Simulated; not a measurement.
**How little is enough? Convergence of the optics of SnS2 (Berndtite-2T)**

Aim: the cheapest settings that give the static response of SnS2 (Berndtite-2T) within 1 % of the best run.

Main program and level: unnamed code; DFT, PBE, plane-wave PAW, default files, scalar-relativistic, independent-particle optical response without local fields.

The database entry behind the starting cell differs from later determinations by our own check (c about 0.5 % short), so it need not match the best structure at ambient conditions.

In doubt: the program warns that the response may not be converged on this k-mesh (in some of the runs), which bears on dielectric and field responses.

## Step 1: The starting structure

Symmetry: P-3m1, No. 164, trigonal system. The conventional cell has a = 3.639 Å, b = 3.639 Å, c = 5.868 Å, α = 90.00°, β = 90.00°, γ = 120.00°. Nearest to Sn lie 6 S at 2.56 Å. Nearest to S lie 3 Sn at 2.56 Å. Farther neighbours and most contacts between anions are not listed.

## Step 2: Ground state and bands

First the ground state: is it a metal or has it a gap?

Input file input.yaml:

```yaml
crystal:
  lattice:
    - [3.639, 0.0, 0.0]
    - [-1.8195, 3.1514664444, 0.0]
    - [0.0, 0.0, 5.868]
  atoms:
    - { symbol: Sn, position: [0.0, 0.0, 0.0] }
    - { symbol: S, position: [0.6666666667, 0.3333333333, 0.75] }
    - { symbol: S, position: [0.3333333333, 0.6666666667, 0.25] }
kpoints:
  mp_grid: { grid: [7, 7, 4] }
  band_path:
    path:
      - [[0.0, 0.0, 0.0], [0.5, 0.0, 0.0], [0.33333333, 0.33333333, 0.0], [0.0, 0.0, 0.0], [0.0, 0.0, 0.5], [0.5, 0.0, 0.5], [0.33333333, 0.33333333, 0.5], [0.0, 0.0, 0.5]]
      - [[0.5, 0.0, 0.5], [0.5, 0.0, 0.0]]
      - [[0.33333333, 0.33333333, 0.0], [0.33333333, 0.33333333, 0.5]]
    npoints: 5
scf:
  occupations: { method: fermi_dirac, width: 0.05 }
  n_extra_bands: 7
hamiltonian:
  xc: pbe
  pseudopotentials: { kind: paw }
output:
  forces: true
  stress: true
  populations: true
  write_bands: true
```

The run is started by

```console
> dft run input.yaml --threads 4 --pin off --max-ram 8192MiB --backend cpu --events-out ev --progress --plain --runs-dir out
```

The log of the run:

```text
[...]
Crystal: 3 atoms, lattice volume = 67.295 Å³
Basis set: ecut = 420 eV, 1315 PW (Γ), exchange–correlation on 50×50×80 points (8 copies of the dense FFT grid, shifted against one another)
Bands: 20, of which v1, the nominal top of the filled ones, is band 13 counted from 1 (12 counted from 0)
[...]
Space group: P-3m1 (ITA 164), of the structure as read, at distance tolerance 4.1e-5 Å
k-points: 28 of 196
[...]
preconditioner: auto → Resta (q_TF=auto, 2.328 Å⁻¹)  ε∞=2.7  [insulator: Δε(μ)=1.456 eV  Ē_g=17.797 eV  σ=0.050 eV  W_gap=1.00  n_scr=22 (ndim 8)  ℏωp=23.1 eV  f_vac=0.022  D(μ)=0.00/eV (n_scr^D=0)  ε∞_Penn≈2.7]
[...]
SCF 1 converged in 6 iterations: F = -7829.397679 eV  dr2 = 1.52e-8
[...]
SCF converged after 6 iterations
Free energy (F): -7829.397679 eV
[...]
Fermi energy:    7.383935 eV
[...]
```

The job ended after 1.1 s (4 threads of Arm Neoverse V1, shared host; peak memory 0.35 GiB).

There is a gap, 1.43 eV on the path, so no carriers' term is needed. The cell is left with a pressure of 4.3 GPa and forces up to 0.25 eV/Å, as it stands unrelaxed at this level.

## Step 3: Spectrum

The spectrum is a sum over vertical transitions between filled and empty bands at the fixed density, so many empty bands are needed.

input.yaml, the sections that differ from step 2:

```yaml
kpoints:
  mp_grid: { grid: [7, 7, 4] }
scf:
  occupations: { method: fixed }
output:
  optics:
    e_range: [0, 15]
    de: 0.05
    sigma: 0.15
    nscf_kmesh: { grid: [12, 12, 6] }
    bands: { spectra_wanted_up_to: 15 }
# crystal, hamiltonian: as in step 2
```

The log of the run:

```text
[...]
Crystal: 3 atoms, lattice volume = 67.295 Å³
Basis set: ecut = 420 eV, 1315 PW (Γ)
Bands: 17, of which v1, the nominal top of the filled ones, is band 13 counted from 1 (12 counted from 0)
[...]
k-points: 28 of 196
[...]
SCF 1 converged in 9 iterations: F = -7829.397729 eV  dr2 = 2.26e-12
[...]
SCF converged after 9 iterations
Free energy (F): -7829.397729 eV
[...]
Fermi energy:    6.652985 eV
[...]
(head of the table of spectra)
# eps_inf(xx yy zz) = 8.977146 8.977146 8.399669
# eps_inf_bands = all
# eps_inf_summed_bands(xx yy zz) = 8.903196 8.903196 8.324986
# eps_inf_completed(xx yy zz) = 8.977146 8.977146 8.399669
# k_sum = mesh_cells
# eps2_relative_error = 0.0011
# eps_inf_relative_error = 0.0038
# f_sum_n_eff(xx yy zz) = 16.584254 16.584254 16.534556 of n_electrons = 26.000000
# f_sum_n_eff_momentum_only(xx yy zz) = 17.805224 17.805224 17.761948
# n_bands = 37
# n_bands_set_by = photon_energy
# valid_up_to_ev = 21.940234
# evaluated_top_ev = 48.150000
# all_electron_strengths = true
# band_completion = completed
# lanczos_steps = 7
# wanted_up_to_ev = 15.000000
# change_inside_cells = 0.0002 (estimated)
```

The job ended after 24 s (4 threads; peak memory 1 GiB; 94 s of CPU time).

The Im ε has structure finer than the step of the table below, so its rows give means over 0.5 eV, whole bins alone (the curve runs from 0 to 15 eV). Peaks (eV: height): E ∥ x or y 4.35: 15.6, 5.50: 16.3, 8.90: 6.08; E ∥ z 2.55: 6.95, 6.40: 16.5.

The Im ε by photon energy; means over each step:

| photon energy (eV) | E ∥ x or y | E ∥ z |
| --- | --- | --- |
| 1.0 | 0 | 0 |
| 1.5 | 0.00309 | 0.00224 |
| 2.0 | 0.707 | 2.11 |
| 2.5 | 2.59 | 6.67 |
| 3.0 | 4.76 | 5.67 |
| 3.5 | 5.36 | 3.81 |
| 4.0 | 13.2 | 3.33 |
| 4.5 | 14.1 | 4.33 |
| 5.0 | 14.2 | 7.28 |
| 5.5 | 15.5 | 13.7 |
| 6.0 | 10.7 | 14.7 |
| 6.5 | 9.44 | 15.0 |
| 7.0 | 6.24 | 9.95 |
| 7.5 | 4.78 | 5.61 |
| 8.0 | 3.23 | 3.55 |
| 8.5 | 4.36 | 4.15 |
| 9.0 | 5.28 | 5.03 |
| 9.5 | 3.52 | 4.12 |
| 10.0 | 2.80 | 3.49 |
| 10.5 | 2.13 | 2.61 |
| 11.0 | 1.89 | 1.80 |
| 11.5 | 1.65 | 1.55 |
| 12.0 | 1.28 | 1.39 |
| 12.5 | 1.08 | 1.40 |
| 13.0 | 1.06 | 1.12 |
| 13.5 | 1.01 | 0.917 |
| 14.0 | 0.845 | 0.677 |
| 14.5 | 0.643 | 0.568 |

## Step 4: K-mesh of the sum at mesh points

A plain sum over mesh points converges slowly, because sharp features of the joint density of states are sampled at few places.

input.yaml, as its differences from that of step 3:

```diff
@@ -21,3 +21,4 @@
     sigma: 0.15
-    nscf_kmesh: { grid: [12, 12, 6] }
+    nscf_kmesh: { grid: [4, 4, 3] }
+    kdotp_interpolation: "off"
     bands: { spectra_wanted_up_to: 15 }
```

The other runs of the series differ from it in this setting alone.

| k-mesh of the sum at mesh points | electronic dielectric constant ε∞, mean over x, y and z (by symmetry where fewer were run) | against the last (%) | curve against the last (%) | time | memory (GiB) |
| --- | --- | --- | --- | --- | --- |
| 4×4×3 | 10.58 | +20.39 | 44.6 | 2.1 s | 0.32 |
| 6×6×3 | 9.297 | +5.82 | 23.4 | 2.7 s | 0.33 |
| 8×8×4 | 8.89 | +1.19 | 15.8 | 3.5 s | 0.38 |
| 10×10×6 | 8.814 | +0.32 | 11.2 | 5.8 s | 0.47 |
| 14×14×8 | 8.788 | +0.02 | 9.9 | 11 s | 0.71 |
| 19×19×10 | 8.786 | +0.00 | 0.0 | 24 s | 1.2 |

The curve's departure is the area between Im ε of a run and of the last, over the area under the last, as far as both reach. Times are for 4 threads of Arm Neoverse V1, shared host.

The Im ε, E ∥ x or y has structure finer than the step of the table below, so its rows give means over 0.5 eV, whole bins alone (the curve runs from 0 to 15 eV). Peaks (eV: height): 4×4×3 2.65: 12.4, 3.95: 42.1, 4.45: 23.1, 4.85: 21.4, 5.20: 24.2, 5.55: 21.9, 6.50: 11.2; 10×10×6 3.05: 5.59, 4.05: 16.5, 4.90: 17.9, 5.75: 16.5, 6.40: 11.4, 8.85: 6.84; 19×19×10 4.35: 16.5, 5.60: 16.2, 8.90: 6.16.

The runs together, line E ∥ x or y. Im ε, E ∥ x or y against photon energy; means over each step:

| photon energy (eV) | 4×4×3 | 10×10×6 | 19×19×10 |
| --- | --- | --- | --- |
| 1.0 | 0 | 0 | 0 |
| 1.5 | 0.0157 | 0.00555 | 0.00372 |
| 2.0 | 1.62 | 0.750 | 0.698 |
| 2.5 | 5.89 | 2.92 | 2.60 |
| 3.0 | 6.96 | 4.60 | 4.81 |
| 3.5 | 6.95 | 5.26 | 5.33 |
| 4.0 | 25.4 | 14.5 | 13.0 |
| 4.5 | 17.5 | 12.1 | 14.0 |
| 5.0 | 18.0 | 15.0 | 14.8 |
| 5.5 | 17.1 | 14.8 | 15.1 |
| 6.0 | 5.03 | 11.7 | 10.9 |
| 6.5 | 9.22 | 9.44 | 9.32 |
| 7.0 | 3.96 | 5.92 | 6.23 |
| 7.5 | 3.42 | 4.60 | 4.79 |
| 8.0 | 4.83 | 3.62 | 3.19 |
| 8.5 | 4.46 | 4.09 | 4.39 |
| 9.0 | 5.14 | 5.23 | 5.25 |
| 9.5 | 3.58 | 3.73 | 3.58 |
| 10.0 | 2.09 | 2.73 | 2.76 |
| 10.5 | 3.11 | 2.08 | 2.15 |
| 11.0 | 2.31 | 1.91 | 1.87 |
| 11.5 | 1.17 | 1.74 | 1.66 |
| 12.0 | 0.878 | 1.17 | 1.27 |
| 12.5 | 1.18 | 1.14 | 1.09 |
| 13.0 | 1.04 | 1.07 | 1.06 |
| 13.5 | 1.29 | 0.989 | 1.01 |
| 14.0 | 1.09 | 0.858 | 0.847 |
| 14.5 | 0.880 | 0.668 | 0.652 |

From 10×10×6 on, the result stays within 1 % of the last run, at 24 % of its time. The curve still moves by 10 % between the last two runs.

## Step 5: K-mesh with k·p interpolation

Interpolation inside the mesh's cells should converge on much coarser meshes.

input.yaml, as its differences from that of step 4:

```diff
@@ -21,4 +21,3 @@
     sigma: 0.15
-    nscf_kmesh: { grid: [4, 4, 3] }
-    kdotp_interpolation: "off"
+    nscf_kmesh: { grid: [6, 6, 2] }
     bands: { spectra_wanted_up_to: 15 }
```

The other runs of the series differ from it in this setting alone.

| k-mesh with k·p interpolation | electronic dielectric constant ε∞, mean over x, y and z (by symmetry where fewer were run) | against the last (%) | main peak (eV) | curve against the last (%) | time | memory (GiB) |
| --- | --- | --- | --- | --- | --- | --- |
| 6×6×2 | 8.781 | -0.05 | 5.52 | 0.1 | 9.6 s | 0.56 |
| 6×6×3 | 8.783 | -0.03 | 5.52 | 0.0 | 13 s | 0.58 |
| 9×9×4 | 8.784 | -0.01 | 5.52 | 0.0 | 34 s | 0.77 |
| 12×12×6 | 8.785 | -0.00 | 5.52 | 0.0 | 24 s | 1 |
| 15×15×8 | 8.785 | +0.00 | 5.52 | 0.0 | 44 s | 1.6 |

Times are for 4 threads of Arm Neoverse V1, shared host.

The Im ε, E ∥ x or y has structure finer than the step of the table below, so its rows give means over 0.5 eV, whole bins alone (the curve runs from 0 to 15 eV). Peaks (eV: height): 6×6×2 4.35: 15.6, 5.50: 16.3, 8.90: 6.08; 9×9×4 = 15×15×8 4.35: 15.6, 5.50: 16.3, 8.90: 6.08.

The runs together, line E ∥ x or y. Table of Im ε, E ∥ x or y by photon energy; means over each step:

| photon energy (eV) | 6×6×2 | 9×9×4 = 15×15×8 |
| --- | --- | --- |
| 1.0 | 0 | 0 |
| 1.5 | 0.00304 | 0.00312 |
| 2.0 | 0.707 | 0.706 |
| 2.5 | 2.59 | 2.59 |
| 3.0 | 4.76 | 4.76 |
| 3.5 | 5.35 | 5.35 |
| 4.0 | 13.2 | 13.2 |
| 4.5 | 14.1 | 14.1 |
| 5.0 | 14.2 | 14.2 |
| 5.5 | 15.5 | 15.5 |
| 6.0 | 10.7 | 10.7 |
| 6.5 | 9.43 | 9.44 |
| 7.0 | 6.25 | 6.24 |
| 7.5 | 4.78 | 4.78 |
| 8.0 | 3.23 | 3.23 |
| 8.5 | 4.36 | 4.36 |
| 9.0 | 5.28 | 5.28 |
| 9.5 | 3.52 | 3.52 |
| 10.0 | 2.80 | 2.80 |
| 10.5 | 2.13 | 2.13 |
| 11.0 | 1.88 | 1.89 |
| 11.5 | 1.65 | 1.65 |
| 12.0 | 1.28 | 1.28 |
| 12.5 | 1.08 | 1.08 |
| 13.0 | 1.06 | 1.06 |
| 13.5 | 1.01 | 1.01 |
| 14.0 | 0.844 | 0.845 |
| 14.5 | 0.643 | 0.643 |

Even the cheapest run, 6×6×2, lies within 1 % of the last. The whole curve is within 5 % from 6×6×2 on.

## Step 6: Number of bands

Each empty band adds transitions at higher energy and a little to the static response.

input.yaml, as its differences from that of step 5:

```diff
@@ -21,3 +21,3 @@
     sigma: 0.15
-    nscf_kmesh: { grid: [6, 6, 2] }
-    bands: { spectra_wanted_up_to: 15 }
+    nscf_kmesh: { grid: [12, 12, 6] }
+    bands: { spectra_wanted_up_to: 6 }
```

The other runs of the series differ from it in this setting alone.

| number of bands | ε∞ from the summed bands alone | against the last (%) | main peak (eV) | time | memory (GiB) |
| --- | --- | --- | --- | --- | --- |
| 22 bands | 8.587 | -2.14 | 5.52 | 16 s | 0.8 |
| 29 bands | 8.688 | -0.98 | 5.52 | 20 s | 0.97 |
| 37 bands | 8.71 | -0.73 | 5.52 | 24 s | 1 |
| 55 bands | 8.752 | -0.25 | 5.52 | 32 s | 1.1 |
| 82 bands | 8.774 | +0.00 | 5.52 | 49 s | 1.3 |

Times are for 4 threads of Arm Neoverse V1, shared host.

The runs together, line E ∥ x or y. Im ε, E ∥ x or y, 22 bands = 37 bands = 82 bands against photon energy; read off at these points:

| photon energy (eV) | Im ε, E ∥ x or y, 22 bands = 37 bands = 82 bands |
| --- | --- |
| 1.60 | 6.4e-4 |
| 1.80 | 0.0835 |
| 2.00 | 0.701 |
| 2.20 | 1.36 |
| 2.40 | 2.06 |
| 2.60 | 3.06 |
| 2.80 | 4.17 |
| 3.00 | 5.12 |
| 3.20 | 4.77 |
| 3.40 | 4.42 |
| 3.60 | 5.69 |
| 3.80 | 9.59 |
| 4.00 | 14.1 |
| 4.20 | 15.2 |
| 4.35 | 15.6 |
| 4.40 | 15.5 |
| 4.60 | 13.1 |
| 4.80 | 12.3 |
| 5.00 | 14.9 |
| 5.20 | 14.8 |
| 5.40 | 15.7 |
| 5.50 | 16.3 |
| 5.60 | 15.9 |
| 5.80 | 13.0 |
| 6.00 | 9.97 |
| 6.20 | 9.56 |
| 6.35 | 10.6 |
| 6.40 | 10.6 |
| 6.60 | 8.76 |
| 6.80 | 6.94 |

From 29 bands on, the result stays within 1 % of the last run, at 41 % of its time. With the program's estimate for the higher bands added, the runs give 8.784 to 8.785, so the estimate removes most of this error.

## Step 7: Basis size

The basis has to describe filled and empty states alike.

input.yaml, as its differences from that of step 6:

```diff
@@ -16,2 +16,4 @@
   pseudopotentials: { kind: paw }
+basis:
+  ecutwfc: 230.0
 output:
@@ -22,2 +24,2 @@
     nscf_kmesh: { grid: [12, 12, 6] }
-    bands: { spectra_wanted_up_to: 6 }
+    bands: { spectra_wanted_up_to: 15 }
```

The other runs of the series differ from it in this setting alone.

| basis size | electronic dielectric constant ε∞, mean over x, y and z (by symmetry where fewer were run) | against the last (%) | main peak (eV) | curve against the last (%) | time | memory (GiB) |
| --- | --- | --- | --- | --- | --- | --- |
| 230 eV | 8.773 | -0.13 | 5.58 | 3.8 | 17 s | 0.92 |
| 290 eV | 8.775 | -0.11 | 5.54 | 0.9 | 19 s | 0.96 |
| 360 eV | 8.785 | +0.00 | 5.52 | 0.1 | 22 s | 0.99 |
| 420 eV | 8.785 | +0.01 | 5.52 | 0.0 | 24 s | 1 |
| 520 eV | 8.784 | +0.00 | 5.52 | 0.0 | 29 s | 1.1 |
| 670 eV | 8.784 | +0.00 | 5.52 | 0.0 | 39 s | 1.3 |

Times are for 4 threads of Arm Neoverse V1, shared host.

Even the cheapest run, 230 eV, lies within 1 % of the last. The whole curve is within 5 % from 230 eV on.

## Step 8: K-mesh of the static perturbation run

This series holds local fields and the functional's kernel, unlike the sums above. Perturbation theory needs no empty bands, but the field response converges with the mesh more slowly than the energy.

input.yaml, the sections that differ from step 7:

```yaml
kpoints:
  mp_grid: { grid: [4, 4, 2] }
dielectric:
  field_mesh: kpoints
# crystal, scf, hamiltonian: as in step 7
# basis: removed
# output: removed
```

The other runs of the series differ from it in this setting alone.

| k-mesh of the static perturbation run | electronic dielectric constant ε∞, mean over x, y and z (by symmetry where fewer were run) | against the last (%) | time | memory (GiB) |
| --- | --- | --- | --- | --- |
| 4×4×2 | 6.763 | -11.46 | 3.1 s | 0.36 |
| 5×5×3 | 7.179 | -6.00 | 4.8 s | 0.4 |
| 7×7×4 | 7.527 | -1.45 | 11 s | 0.52 |
| 10×10×5 | 7.638 | +0.00 | 26 s | 0.81 |

Times are for 4 threads of Arm Neoverse V1, shared host.

The last two runs still differ by 1.5 %, so the k-mesh of the static perturbation run isn't converged to 1 % within this series.

## Step 9: Summary of results

```yaml
k_mesh_of_the_sum_at_mesh_points: 10×10×6 (8.814, 5.8 s)
k_mesh_with_k_p_interpolation: 6×6×2 (8.781, 9.6 s)
number_of_bands: 29 bands (8.688, 20 s)
basis_size: 230 eV (8.773, 17 s)
k_mesh_of_the_static_perturbation_run: not converged (7.638, 26 s)
```

**Reading.** Settings that hold the static response within 1 %: k-mesh of the sum at mesh points: 10×10×6; number of bands (summed bands alone): 29 bands; basis size: 230 eV; k-mesh with k·p interpolation: 6×6×2. Not converged here: k-mesh of the static perturbation run. The static response is most sensitive to the k-mesh of the sum at mesh points, where the cheapest run is off by 20.4 %. For the whole curve within 5 %: k-mesh with k·p interpolation: 6×6×2; basis size: 230 eV. Converging each setting alone doesn't prove that they hold together. Convergence concerns the numerics only. In the base spectrum excitons and phonon-assisted transitions are missing, and so are local fields; PBE gaps are as a rule too small, which pulls the onset down and ε∞ up. In the base run ε includes the program's bounded estimate of what the bands above those summed add. Spin-orbit coupling is left out although heavy atoms are present.

[Logs are printed without paths, hosts, clocks, repeated set-up lines and the standing remarks that a program may print on its own settings, such as how far it seeks lower states.]

[Hosts, paths, dates, database ids (printed as entryN), source tags and the programs' standing remarks are cut or masked in the printed files.]
